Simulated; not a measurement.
**SnS2 (layers cut from the bulk crystal): converging the G0W0 gap**

Aim: see how the G0W0 gap of SnS2 (layers cut from the bulk crystal) on PBE moves with empty bands and screening cutoff, and what each rung costs.

Calculated with an electronic-structure code; G0W0 on PBE, plane waves, PAW; PAW set soft_1.

## Step 1: The starting structure

The cell holds 6 atoms: 4 S and 2 Sn. Its edges and angles: a = 3.667 Å, b = 3.667 Å, c = 40.800 Å, α = 90.0°, β = 90.0°, γ = 120.0°. It derives from SnS2. Regions: layer 1, 3 atoms (2 S and 1 Sn); layer 2, 3 atoms (2 S and 1 Sn). Vacuum lies along c.

The structure was relaxed with PBE-D3(BJ). The runs that relaxed it are not among those shown. The Coulomb interaction is cut off across the vacuum.

## Step 2: 233 empty bands, screening to 36 eV

G0W0 replaces the xc potential by the self-energy, built once from these orbitals. Only a window of levels is corrected, while the sums run over the empty bands that the input names. This step takes PAW set soft_1 files.

The input, input.yaml:

```yaml
crystal:
  lattice:
    - [3.6674883422, 0.0, 0.0]
    - [-1.8337441711, 3.1761380724, 0.0]
    - [0.0, 0.0, 40.8]
  atoms:
    - { symbol: S, position: [0.0, 0.0, 0.3920838317] }
    - { symbol: Sn, position: [0.3333333333, 0.6666666667, 0.4284140524] }
    - { symbol: S, position: [0.6666666667, 0.3333333333, 0.4646837658] }
    - { symbol: S, position: [0.0, 0.0, 0.535339568] }
    - { symbol: Sn, position: [0.6666666667, 0.3333333333, 0.5716199802] }
    - { symbol: S, position: [0.3333333333, 0.6666666667, 0.6079161683] }
  periodic: [true, true, false]
kpoints:
  mp_grid: { grid: [6, 6, 1] }
hamiltonian:
  xc: pbe
  pseudopotentials: { kind: paw, paw: { folder: soft_1 } }
scf:
  occupations: { method: fixed }
gw:
  n_empty_bands: 233
  ecut_chi: 36
  qp_bands: [v2, c2]
  qp_kpoints: band_edges
  screening: { model: contour_deformation }
```

Launch:

```console
> dft run input.yaml --threads 4 --pin off --max-ram 17510MiB --backend cpu --events-out ev --progress --plain --runs-dir out
```

Numbers of over 12 decimals in the logs are rounded to 6 here.

The program printed:

```text
Engine: dft, aarch64-unknown-linux-gnu
Pseudopotentials: kind: paw
Pseudopotential: S, paw, valence charge 6, recommended cutoff 420 eV (normal), soft_1/S.paw
Pseudopotential: Sn, paw, valence charge 14, recommended cutoff 420 eV (normal), soft_1/Sn.paw
Functional definition: PBE
  parameter kappa = 0.804
  parameter beta = 0.066725
  exchange = pbe_x(kappa = kappa, mu = beta*pi^2/3)
  correlation = pbe_c(beta = beta)
Crystal: 6 atoms, lattice volume = 475.257 Å³
Basis set: ecut = 420 eV, 9257 PW (Γ)
Bands: 32, of which v1, the nominal top of the filled ones, is band 26 counted from 1 (25 counted from 0)
Symmetry: 6 space group operations
Space group: P3m1 (ITA 156), of the structure as read, at distance tolerance 7.8e-5 Å
k-points: 7 of 36 (time reversal used)
Non-local potential: S, projectors of the file, l = 0: 2, l = 1: 2, l = 2: 1
Non-local potential: Sn, projectors of the file, l = 0: 2, l = 1: 2, l = 2: 2, l = 3: 1
PAW form: soft (Blöchl's): semilocal exchange-correlation on the pseudo side does not see the compensation charge
PAW one-centre angular grid: S, 110 points (default); XC on 64 Gauss nodes
PAW one-centre angular grid: Sn, 590 points (default); XC on 64 Gauss nodes
Initial density: superposition of atomic densities (neutral atoms: chi_scale 0, normalization atom)
Initial wavefunctions: pseudopotential atomic-orbital guess
Functional: x = pbe(κ = 0.804, μ = 0.219515), c = pbe(β = 0.066725)
SCF iter   1: F=—  HF=-15660.065693 eV  |F-HF|=—  |Δ(HF+E_count)|=         —  Δρ=2.17e-2  dr2=3.57e0  ethr=3.10e-3  ⟨swp⟩=7.7  Hψ=1218  notcnv=0  defer=28
preconditioner: auto → Resta (q_TF=auto, 1.887 Å⁻¹)  ε∞=1.7  [insulator: Δε(μ)=1.926 eV  Ē_g=15.191 eV  n_scr=24 (ndim 8)  ℏωp=12.3 eV  f_vac=0.692  ε∞_Penn≈1.7  vacuum switching on, ρ_ref=1.7e-2 e/Å³]
SCF iter   2: F=—  HF=-15659.078824 eV  |F-HF|=—  |Δ(HF+E_count)|=   9.87e-1  Δρ=9.05e-3  dr2=3.43e-1  ethr=3.10e-3  ⟨swp⟩=4.7  Hψ=601  notcnv=0  defer=28
SCF iter   3: F=—  HF=-15659.033290 eV  |F-HF|=—  |Δ(HF+E_count)|=   4.55e-2  Δρ=4.38e-3  dr2=6.24e-2  ethr=6.60e-4  ⟨swp⟩=3.9  Hψ=388  notcnv=0  defer=28
SCF iter   4: F=—  HF=-15659.035687 eV  |F-HF|=—  |Δ(HF+E_count)|=   2.40e-3  Δρ=1.10e-3  dr2=1.28e-2  ethr=1.20e-4  ⟨swp⟩=3.4  Hψ=469  notcnv=0  defer=28
SCF iter   5: F=—  HF=-15659.039813 eV  |F-HF|=—  |Δ(HF+E_count)|=   4.13e-3  Δρ=9.86e-4  dr2=4.15e-2  ethr=2.45e-5  ⟨swp⟩=5.4  Hψ=518  notcnv=0  defer=28  recentre
SCF iter   6: F=—  HF=-15659.035254 eV  |F-HF|=—  |Δ(HF+E_count)|=   4.56e-3  Δρ=4.55e-4  dr2=2.40e-3  ethr=2.45e-5  ⟨swp⟩=4.0  Hψ=357  notcnv=0  defer=28
SCF iter   7: F=—  HF=-15659.035324 eV  |F-HF|=—  |Δ(HF+E_count)|=   7.01e-5  Δρ=1.47e-4  dr2=5.94e-4  ethr=4.62e-6  ⟨swp⟩=3.0  Hψ=381  notcnv=0  defer=28
SCF iter   8: F=—  HF=-15659.035287 eV  |F-HF|=—  |Δ(HF+E_count)|=   3.69e-5  Δρ=5.83e-5  dr2=2.99e-5  ethr=1.14e-6  ⟨swp⟩=2.7  Hψ=325  notcnv=0  defer=28
SCF iter   9: F=—  HF=-15659.035291 eV  |F-HF|=—  |Δ(HF+E_count)|=   4.40e-6  Δρ=2.80e-5  dr2=3.17e-6  ethr=5.75e-8  ⟨swp⟩=3.6  Hψ=498  notcnv=0  defer=27
SCF iter  10: F=—  HF=-15659.035294 eV  |F-HF|=—  |Δ(HF+E_count)|=   2.60e-6  Δρ=1.29e-5  dr2=1.36e-6  ethr=6.10e-9  ⟨swp⟩=2.9  Hψ=459  notcnv=0  defer=28
SCF iter  11: F=—  HF=-15659.035293 eV  |F-HF|=—  |Δ(HF+E_count)|=   2.58e-7  Δρ=5.77e-6  dr2=3.23e-7  ethr=2.61e-9  ⟨swp⟩=2.0  Hψ=372  notcnv=0  defer=28
SCF iter  12: F=-15659.035293 eV  HF=-15659.035293 eV  |F-HF|=2.35e-8  |Δ(HF+E_count)|=   2.61e-8  Δρ=1.77e-6  dr2=2.96e-8  ethr=1.92e-10  ⟨swp⟩=23.6  Hψ=1758  notcnv=0
SCF 1 converged in 12 iterations: F = -15659.035293 eV  dr2 = 2.96e-8
  greatest PAW one-centre occupation: 0.993 electrons in one spin orbital (limit 2), on the Sn atom at site 4 (counted from 0), in its partial waves of l = 2
NSCF: frozen V_eff on 7 k-points
G₀W₀ screening: q 1/7
[... further progress lines ...]
SCF converged after 12 iterations
Free energy (F): -15659.035293 eV
Harris-Foulkes:  -15659.035293 eV  (|F-HF|=2.35e-8)
Internal energy: -15659.035293 eV  (E = F + TS)
E sigma→0 (E₀):  -15659.035293 eV
Fermi energy:    -6.734253 eV
--- Per-component energies (eV) ---
  E_band       = -918.432347
  E_kinetic    = 757.834032
  E_local      = -141767.890441  (includes V_loc(G=0)·N_el)
  E_nonlocal   = 428.750430
  E_hartree    = 70421.930760
  E_xc         = -604.579666
  E_vxc        = -488.055610  (∫ρ·V_xc dr)
  E_paw        = -11178.222378  (= ΣΔE_a)
  E_vpaw       = -692.965705  (= ΣTr[D̂ρ^β])
  E_aug_tail   = 0.000588  (compensation charges beyond the density's cutoff)
  E_ewald      = 66283.141382
  E_smearing   = -0.000000  (= −TS)
  E_closure    = 0.000000  (closes the sum)
  Σ components = -15659.035293   (vs F -15659.035293, Δ=0.00e0)
--- Band table (eV; the first three rows and the last of 7) ---
  k-point 0: bands = [... 22 lower, -6.9181, -6.9181, -6.8438, -6.8438, -4.5499, -3.8994, -2.9693, -2.8928, ... 2 higher]
  k-point 1: bands = [... 22 lower, -7.6796, -6.9443, -6.8563, -6.7343, -3.8742, -3.7866, -2.1227, -1.9651, ... 2 higher]
  k-point 2: bands = [... 22 lower, -7.4986, -7.0397, -7.0280, -6.8630, -4.7988, -4.5799, -1.9303, -1.7239, ... 2 higher]
  k-point 6: bands = [... 22 lower, -7.7164, -7.4668, -7.4452, -7.1524, -4.1313, -4.0790, -0.9761, -0.7152, ... 2 higher]
--- G₀W₀: contour deformation, 6 samples at zero and on the imaginary axis and 2 off it, 36 q-points, 233 empty bands' worth ---
  eigenvalues of the whole cell's RPA ε∞ on this k-mesh (on a slab, of 1 + 4πα/V) = 1.2324, 3.1752, 3.1752; static W/v taken at q = 0 is 0.476391
  bands read: the sum over 259 bands ends inside a degenerate multiplet in 1 slot, whose members it reads at an even weight; the widest, k=0: bands 259 to 260 (counted from 1) at 1/2 each
  gw.qp_kpoints: band_edges: 7 of 7 stored k-points solved, in 1 pass; an edge of the gap read off the rows below is read off those points alone
    ik  band        ε_KS         Σx   Σc(E_QP)       V_xc       Z   E_QP_lin       E_QP  E_QP is
     0    25     -6.8438   -18.2888     2.2363   -15.9491  0.7406    -6.9475    -6.9473  root
     0    26     -6.8438   -18.2888     2.2363   -15.9491  0.7406    -6.9475    -6.9473  root
     0    27     -4.5499   -11.6004    -2.7549   -15.3045  0.7816    -3.5850    -3.6007  root
     0    28     -3.8994   -11.8814    -2.8939   -15.8350  0.7708    -2.8136    -2.8398  root
     1    25     -6.8563   -18.1755     2.2850   -15.7718  0.7389    -6.9753    -6.9750  root
     1    26     -6.7343   -18.2549     2.2402   -15.9175  0.7417    -6.8317    -6.8314  root
     1    27     -3.8742   -11.7649    -2.9708   -15.8480  0.7617    -2.7301    -2.7620  root
     1    28     -3.7866   -11.7813    -3.0045   -15.9067  0.7600    -2.6317    -2.6658  root
     2    25     -7.0280   -17.9704     2.5739   -15.1880  0.7338    -7.2375    -7.2364  root
     2    26     -6.8630   -18.2113     2.2919   -15.7903  0.7393    -6.9924    -6.9920  root
     2    27     -4.7988   -10.7876    -2.7731   -14.5441  0.7704    -3.7964    -3.8154  root
     2    28     -4.5799   -10.7211    -2.8805   -14.6046  0.7686    -3.5550    -3.5769  root
     3    25     -7.1484   -18.0636     2.3978   -15.4873  0.7333    -7.3277    -7.3269  root
     3    26     -6.9534   -18.2038     2.3254   -15.7331  0.7378    -7.0992    -7.0988  root
     3    27     -5.2845   -10.6852    -2.6046   -14.2028  0.7731    -4.3575    -4.3716  root
     3    28     -5.0554   -10.7886    -2.6988   -14.4380  0.7712    -4.0875    -4.1049  root
     4    25     -7.2179   -17.7796     2.5612   -14.9888  0.7318    -7.4489    -7.4475  root
     4    26     -6.7772   -18.1726     2.4731   -15.5393  0.7378    -6.9380    -6.9374  root
     4    27     -3.9899   -11.7176    -2.9461   -15.7884  0.7572    -2.8305    -2.8651  root
     4    28     -3.8141   -11.7756    -3.0433   -15.9633  0.7537    -2.6290    -2.6696  root
     5    25     -7.1769   -17.8631     2.5648   -15.0692  0.7303    -7.4074    -7.4060  root
     5    26     -7.0160   -18.0275     2.5174   -15.3129  0.7337    -7.2142    -7.2132  root
     5    27     -4.4076   -11.3404    -2.8020   -15.1942  0.7621    -3.3300    -3.3558  root
     5    28     -4.2628   -11.3919    -2.8862   -15.3559  0.7594    -3.1551    -3.1850  root
     6    25     -7.4452   -17.6831     2.6481   -14.7670  0.7228    -7.7155    -7.7132  root
     6    26     -7.1524   -17.9363     2.5467   -15.1766  0.7310    -7.3666    -7.3654  root
     6    27     -4.1313   -11.1511    -2.9647   -15.1946  0.7580    -3.0218    -3.0525  root
     6    28     -4.0790   -11.3190    -2.9954   -15.4091  0.7555    -2.9491    -2.9844  root
```

It took 2 min on 4 threads of Arm Neoverse V1, shared host; peak memory 2.7 GiB.

The column dr2 measures how far the density is from self-consistency, as an energy; F and HF (Harris–Foulkes) agree once it is small.

This step gave:

- bands summed: 259
- plane waves in the screening matrix: 225
- q-points in the mesh: 36
- G0W0 gap on the mesh: 2.460 eV
- k of the valence top: 0, 0.1667, 0
- k of the conduction bottom: 0, -0.5, 0
- starting gap on the mesh: 1.450 eV
- Z at the valence top: 0.7417
- Z at the conduction bottom: 0.7731
- least direct G0W0 gap on the computed points: 2.727 eV

The gap on the mesh goes from 1.45 eV to 2.46 eV, a correction of +1.01 eV. Between the two edge states, bare exchange in place of the xc potential would open the gap by 5.85 eV, and correlation takes back 4.84 eV.

## Step 3: 565 empty bands, screening to 65 eV

Bands and screening cutoff are moved together, since each hides the error of the other.

Edit input.yaml of step 2 so:

```diff
@@ -20,5 +20,6 @@
   occupations: { method: fixed }
+  convergence: { dr2_threshold: 1.0e-10 }
 gw:
-  n_empty_bands: 233
-  ecut_chi: 36
+  n_empty_bands: 565
+  ecut_chi: 65.0
   qp_bands: [v2, c2]
```

The program printed:

```text
[...]
Crystal: 6 atoms, lattice volume = 475.257 Å³
Basis set: ecut = 420 eV, 9257 PW (Γ)
Bands: 32, of which v1, the nominal top of the filled ones, is band 26 counted from 1 (25 counted from 0)
[... 1 set-up line as in the run before ...]
[...]
k-points: 7 of 36 (time reversal used)
[...]
SCF iter   1: F=—  HF=-15660.065693 eV  |F-HF|=—  |Δ(HF+E_count)|=         —  Δρ=2.17e-2  dr2=3.57e0  ethr=3.10e-3  ⟨swp⟩=7.7  Hψ=1218  notcnv=0  defer=28
[...]
SCF iter  16: F=-15659.035293 eV  HF=-15659.035293 eV  |F-HF|=9.09e-11  |Δ(HF+E_count)|=  8.00e-11  Δρ=3.70e-8  dr2=3.87e-11  ethr=1.00e-12  ⟨swp⟩=23.3  Hψ=1634  notcnv=0
SCF 1 converged in 16 iterations: F = -15659.035293 eV  dr2 = 3.87e-11
[...]
NSCF: frozen V_eff on 7 k-points
G₀W₀ screening: q 1/7
[... further progress lines ...]
SCF converged after 16 iterations
Free energy (F): -15659.035293 eV
[...]
Internal energy: -15659.035293 eV  (E = F + TS)
E sigma→0 (E₀):  -15659.035293 eV
Fermi energy:    -6.734352 eV
[...]
--- Band table (eV; the first three rows and the last of 7) ---
  k-point 0: bands = [... 22 lower, -6.9182, -6.9182, -6.8439, -6.8439, -4.5500, -3.8995, -2.9694, -2.8929, ... 2 higher]
  k-point 1: bands = [... 22 lower, -7.6797, -6.9444, -6.8564, -6.7344, -3.8744, -3.7867, -2.1228, -1.9652, ... 2 higher]
  k-point 2: bands = [... 22 lower, -7.4986, -7.0398, -7.0281, -6.8631, -4.7989, -4.5800, -1.9304, -1.7240, ... 2 higher]
  k-point 6: bands = [... 22 lower, -7.7165, -7.4669, -7.4453, -7.1525, -4.1314, -4.0791, -0.9762, -0.7153, ... 2 higher]
[...]
0    25     -6.8439   -18.2888     1.9665   -15.9491  0.7324    -7.2204    -7.2171  root
     0    26     -6.8439   -18.2888     1.9665   -15.9491  0.7324    -7.2204    -7.2171  root
     0    27     -4.5500   -11.6004    -3.0336   -15.3045  0.7752    -3.8723    -3.8795  root
     0    28     -3.8995   -11.8815    -3.2039   -15.8350  0.7644    -3.1382    -3.1499  root
     1    25     -6.8564   -18.1755     2.0172   -15.7718  0.7309    -7.2464    -7.2429  root
     1    26     -6.7344   -18.2549     1.9647   -15.9175  0.7336    -7.1101    -7.1071  root
     1    27     -3.8744   -11.7649    -3.2999   -15.8480  0.7552    -3.0770    -3.0911  root
     1    28     -3.7867   -11.7813    -3.3352   -15.9067  0.7534    -2.9816    -2.9967  root
[...]
6    25     -7.4453   -17.6831     2.4147   -14.7670  0.7167    -7.9552    -7.9466  root
     6    26     -7.1525   -17.9363     2.2966   -15.1766  0.7242    -7.6216    -7.6156  root
     6    27     -4.1314   -11.1511    -3.2751   -15.1947  0.7518    -3.3495    -3.3630  root
     6    28     -4.0791   -11.3190    -3.3075   -15.4091  0.7492    -3.2817    -3.2966  root
```

Wall time 10 min (4 threads); peak memory 7.1 GiB; 39 min of CPU time.

This step gave:

```
bands summed                                 : 591
plane waves in the screening matrix          : 599
q-points in the mesh                         : 36
G0W0 gap on the mesh                         : 2.450 eV
k of the valence top                         : 0, 0.1667, 0
k of the conduction bottom                   : 0, -0.5, 0
starting gap on the mesh                     : 1.450 eV
Z at the valence top                         : 0.7336
Z at the conduction bottom                   : 0.7677
least direct G0W0 gap on the computed points : 2.703 eV
```

Against the run with 6×6×1 mesh, 233 empty bands, screening to 36 eV, PAW set soft_1 files, the gap moves by −0.010 eV.

## Step 4: The runs together

Times are wall times on 4 threads of Arm Neoverse V1, shared host, good to a factor of about two.

```tsv
mesh	files	frequency	bands summed	cutoff (eV)	start (eV)	G0W0 (eV)	time	host memory (GiB)
6×6×1	PAW set soft_1	contour deformation	259	36	1.450	2.460	2 min	2.7
6×6×1	PAW set soft_1	contour deformation	591	65	1.450	2.450	10 min	7.1
```

The parts of the quasiparticle energy at the two band edges (eV; QP = start + Σx + Σc − Vxc):

```tsv
run	edge	start	Σx	Σc	Vxc	Z	QP
259 bands	valence top	-6.73	-18.25	2.24	-15.92	0.74	-6.83
259 bands	conduction bottom	-5.28	-10.69	-2.60	-14.20	0.77	-4.37
591 bands	valence top	-6.73	-18.25	1.96	-15.92	0.73	-7.11
591 bands	conduction bottom	-5.28	-10.69	-2.89	-14.20	0.77	-4.66
```

## Step 5: Results

```
259 bands, 36 eV                    : 2.460 eV
591 bands, 65 eV                    : 2.450 eV
estimated limit in bands and cutoff : 2.44 eV
mesh and start                      : 6×6×1, PBE
```

A line in one over the bands through the two rungs gives 2.44 eV, −0.01 eV from the top rung; with two points alone it is an unchecked estimate. The rungs stand 0.02 eV (259 bands) and 0.01 eV (591 bands) from it. From 259 to 591 bands the gap moves by −0.01 eV while the time grows 5.0-fold. Σc changes by −0.28 eV at the valence top and −0.29 eV at the conduction bottom, so the levels themselves move more than the gap between them. The mesh in the plane is coarse for a sheet; gap and any exciton binding can still move on denser ones. The many-body steps are scalar-relativistic: spin-orbit coupling is not in them.

[Paths, hosts, dates, memory and timing lines, banners, echoed tables and standing remarks are left out of the program output.]

[Logs are printed without paths, hosts, clocks, repeated set-up lines and the standing remarks that a program may print on its own settings, such as how far it seeks lower states.]

[Runs of the session that timed out or met a known fault of the program may be left out.]

[Cells called generated may have been cut or substituted from an entry of the Crystallography Open Database or the Materials Project.]

[Hosts, paths, dates, database ids (printed as entryN), source tags and the programs' standing remarks are cut or masked in the printed files.]
